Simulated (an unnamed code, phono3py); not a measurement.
Computed results, one entry a study.

```
Phonon transport in CaF2 (Fluorite, Fm-3m)
1.0
     0.00000    2.66298    2.66298
     2.66298    0.00000    2.66298
     2.66298    2.66298    0.00000
Ca F
1 2
Direct
  0.00000 0.00000 0.00000
  0.25000 0.25000 0.25000
  0.75000 0.75000 0.75000
# method: DFT LDA, scalar-relativistic, plane waves, PAW
# program: unnamed code
# settings of one run: cutoff 420 eV, 6×6×6 k-mesh, fixed occupations, third order supercell 3×3×3, pair cutoff 2.813 Å, distances inside cutoff 2, atoms in the supercell 81, q-mesh of the transport sums 21×21×21, isotopes natural, dipole term asked on, 6×6×6 q-mesh
# cost: 6 runs, 24 min in all on 16 threads of Arm Neoverse N1, shared host (the runs of this entry)
# notes: The program’s warnings: phonon interpolation lacks quadrupole term, rigid motions undeclared and third order batch solves more supercells. The first rung (24 atoms, cutoff 2.81 Å) gave 15.7 W/(m K) by relaxation time for 0.18 times the cost of the last; the two share the cutoff and differ in supercell or meshes, so the cutoff itself is not tested. A measured thermal conductivity near room temperature is 9.76 W/m/K (arXiv:1611.05481); the calculated 14.7 W/m/K differs by +50 %. The relaxed cell is 7 % smaller in volume than the database cell, which stiffens most phonons and usually raises κ; [rest of the remark cut]
# highest frequency: 486.6 cm⁻¹
# Debye temperature from the second moment: 524 K
# κ at 300 K (relaxation time): 14.95 W/m/K
# mean free path at half of κ: 10.2 nm
# share of κ above the three lowest branches: 0.28
```

[Logs are printed without paths, hosts, clocks, repeated set-up lines and the standing remarks that a program may print on its own settings, such as how far it seeks lower states.]

[Hosts, paths, dates, database ids (printed as entryN), source tags and the programs' standing remarks are cut or masked in the printed files.]

[A step with changed settings may run another functional than the one named; its input shows which.]
